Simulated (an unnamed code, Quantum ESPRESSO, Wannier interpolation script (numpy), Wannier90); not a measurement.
## MgCd: spin Hall conductivity from Wannier functions

How well does MgCd turn a charge current into a spin current?

Calculated with the unnamed code; PBE, plane waves, spinors with spin–orbit coupling; Wannier interpolation.

This is a report of a sequence of runs, with most program output left out.

## 1. The structure

Symmetry: P-6m2, No. 187, hexagonal system. Conventional cell: a = 3.168 Å, b = 3.168 Å, c = 4.933 Å, α = 90.00°, β = 90.00°, γ = 120.00°. Nearest to Mg lie 6 Cd at 3.07 Å and 6 Mg at 3.17 Å. Nearest to Cd lie 6 Mg at 3.07 Å and 6 Cd at 3.17 Å. Farther neighbours are not listed.

The cell is taken from the Materials Project. The cell comes from a database of computed structures and need not be a phase that has been made.

## 2. SCF on spinors

Without spin–orbit coupling the spin Hall conductivity of a non-magnetic crystal vanishes, so the run uses two-component states. It also sets the energy scale for the windows of the Wannier step. A path through the zone is solved too, as a test for the model.

Contents of input.yaml:

```yaml
crystal:
  lattice:
    - [3.1683433361, 0.0, 0.0]
    - [-1.5841716681, 2.743865817, 0.0]
    - [0.0, 0.0, 4.93269306]
  atoms:
    - { symbol: Mg, position: [0.0, 0.0, 0.5] }
    - { symbol: Cd, position: [0.66666667, 0.33333333, 0.0] }
kpoints:
  mp_grid: { grid: [8, 8, 4] }
  band_path:
    path:
      - [0.0, 0.0, 0.0]
      - [0.5, 0.0, 0.0]
      - [0.3333333333, 0.3333333333, 0.0]
      - [0.0, 0.0, 0.0]
      - [0.0, 0.0, 0.5]
      - [0.5, 0.0, 0.5]
    npoints: 15
scf:
  occupations: { method: fermi_dirac, width: 0.05 }
  n_extra_bands: 14
  max_iter: 120
hamiltonian:
  xc: pbe
magnetization:
  noncollinear: true
  spin_orbit: true
output:
  write_bands: true
  eigenvalues: true
checkpoint:
  write: ck
```

The run is started by

```console
$ dft run input.yaml --threads 2 --pin off --max-ram 6144MiB --backend cpu --events-out ev --progress --plain --runs-dir out
```

Elapsed: 16 s, on 2 threads of Arm Neoverse V1, shared host; peak memory 0.42 GiB.

Read from the output:

* Fermi energy: 10.64 eV

The run, held to time reversal, converged; its Fermi energy lies at 10.64 eV on this program's zero.

## 3. The Wannier set

The dense sums are done on a tight-binding model made from this coarse mesh. The frozen window covers the Fermi energy, where the model has to be best; the outer window reaches high to give the trial orbitals states to project on.

Trial orbitals: Mg 3s, Mg 3p, Cd 5s, Cd 5p and Cd 4d (26 spinor functions). The windows are counted from the Fermi energy of the run before: outer to 32.2 eV above it, frozen to 3.0 eV.

input.yaml, the sections that differ from step 2:

```yaml
kpoints:
  mp_grid: { grid: [8, 8, 4] }
checkpoint:
  read: ck
output:
  wannier:
    kmesh: [5, 5, 3]
    projections:
      - { species: Mg, l: s, shell: 3 }
      - { species: Mg, l: p, shell: 3 }
      - { species: Cd, l: s, shell: 5 }
      - { species: Cd, l: p, shell: 5 }
      - { species: Cd, l: d, shell: 4 }
    seedname: w
    disentanglement:
      window: [0.81, 42.87]
      frozen_window: [0.81, 13.64]
      conv_tol: 1.0e-07
      mix: 1.0
    minimise: true
    conv_tol: 1.0e-05
    max_iter: 1500
    write_tb: true
# crystal, scf, hamiltonian, magnetization: as in step 2
```

Run time: 41 s. Hardware: 2 threads; peak memory 0.6 GiB; 78 s of CPU time.

Numbers from this step:

- gauge-invariant spread: 25.31 Å²
- total spread: 33.14 Å²
- line searches of the spread: 81
- subspace iterations: 232
- mean miss of frozen states between mesh points: 0.05363 eV

## 4. Berry-phase sums

The spin Berry curvature peaks sharply where spin–orbit coupling splits states near the Fermi energy, so the sum is repeated on finer meshes, and a temperature smooths the occupation step.

A script picks the subspace from the projections, lowers the spread by a short descent, and takes spin and orbital operators from the orthonormalised projections. Pairs of states closer than 0.02 eV are damped in the spin and orbital sums (the key broadening serves the optics alone). Meshes are rounded to multiples of the Wannier mesh, and the results are averaged over the point group, which imposes its zeros and equalities. The tops of the windows are set anew from the energies on the Wannier mesh. 

Contents of berry.in:

```
seed = w
model = projections
fermi_energy = 10.63910
temperature = 300
threads = 2
electrons = 14
meshes = 35 35 21  75 75 45  110 110 66
reduce_mesh = true
outer_window = 0.81 42.27
frozen_window = 0.81 13.64
subspace_iterations = 15
spread_steps = 150
start = atomic
broadening = 0.1
plane = -0.5 -0.5 -0.0  1 0 0  0 1 0
plane_points = 61
node_window = 0.2
node_mesh = 14
bands_file = bands.tsv
path = 0 0 0  0.5 -0 0  0.33333333 0.33333333 0  0 0 0  0 0 0.5  0.5 -0 0.5
check_window = 1.5
```

The run is started by

```console
$ python berry.py berry.in
```

Wall time 89 s (2 threads); peak memory 0.35 GiB; 2.7 min of CPU time.

The model misses the run's bands near the Fermi energy by more than 50 meV r.m.s. or 400 meV, so its sums are not taken as properties.

This step gave:

```yaml
least_singular_value_of_the_projections: 0.1455
miss_along_the_path_near_the_fermi_energy_r_m_s: 0.1617 eV
miss_along_the_path_near_the_fermi_energy_largest: 0.5130 eV
```

## 5. Another try

One choice of the model is changed to see whether the results hang on it: a narrow outer window.

Contents of berry.in:

```
seed = w
model = projections
fermi_energy = 10.63910
temperature = 300
threads = 2
electrons = 14
meshes = 35 35 21  75 75 45
reduce_mesh = true
frozen_window = 0.81 13.64
subspace_iterations = 15
spread_steps = 150
start = atomic
broadening = 0.1
outer_window = 0.81 23.48
bands_file = bands.tsv
path = 0 0 0  0.5 -0 0  0.33333333 0.33333333 0  0 0 0  0 0 0.5  0.5 -0 0.5
check_window = 1.5
```

The run is started by

```console
$ python berry.py berry.in
```

Run time: 40 s. Hardware: 2 threads; peak memory 0.35 GiB.

This step gave:

```yaml
gauge_invariant_spread: 38.30 Å²
miss_along_the_path_near_the_fermi_energy_r_m_s: 0.1520 eV
miss_along_the_path_near_the_fermi_energy_largest: 0.4764 eV
total_spread: 68.56 Å²
```

The miss along the path goes from 162 to 152 meV r.m.s. That is beyond the limits, so its sums don't count.

## 6. Another try

The frozen window is ended under the Fermi energy on purpose, to show what it protects.

Changes to berry.in since step 5:

```diff
@@ -8,3 +8,3 @@
 reduce_mesh = true
-frozen_window = 0.81 13.64
+outer_window = 0.81 42.27
 subspace_iterations = 15
@@ -13,3 +13,3 @@
 broadening = 0.1
-outer_window = 0.81 23.48
+frozen_window = 0.81 10.14
 bands_file = bands.tsv
```

The run is started by

```console
$ python berry.py berry.in
```

It took 44 s on 2 threads; peak memory 0.35 GiB; 76 s of CPU time.

This step gave:

```yaml
gauge_invariant_spread: 21.08 Å²
miss_along_the_path_near_the_fermi_energy_r_m_s: 0.5714 eV
miss_along_the_path_near_the_fermi_energy_largest: 1.318 eV
total_spread: 27.54 Å²
```

The miss along the path goes from 162 to 571 meV r.m.s. This model isn't held to the run's states at the Fermi energy, so its sums don't count.

## 7. Summary of results

| Property | Result |
| --- | --- |
| Hall conductivities | none obtained |

In words: No Hall value is taken from this chain: the model missed its limits, as told above.

[Logs and program files are shortened in this print: banners, set-up blocks, solver, clock and traceback lines can be left out without a mark of their own.]

[Logs are printed without paths, hosts, clocks, repeated set-up lines and the standing remarks that a program may print on its own settings, such as how far it seeks lower states.]

[Hosts, paths, dates, database ids (printed as entryN), source tags and the programs' standing remarks are cut or masked in the printed files.]

[Where a cell is said to come from a database of computed structures, the database is the Materials Project.]

[Lattice constants of own cells that a recipe calls measured were typed without a cited source.]

[This study's Quantum ESPRESSO runs used version 7.5.]
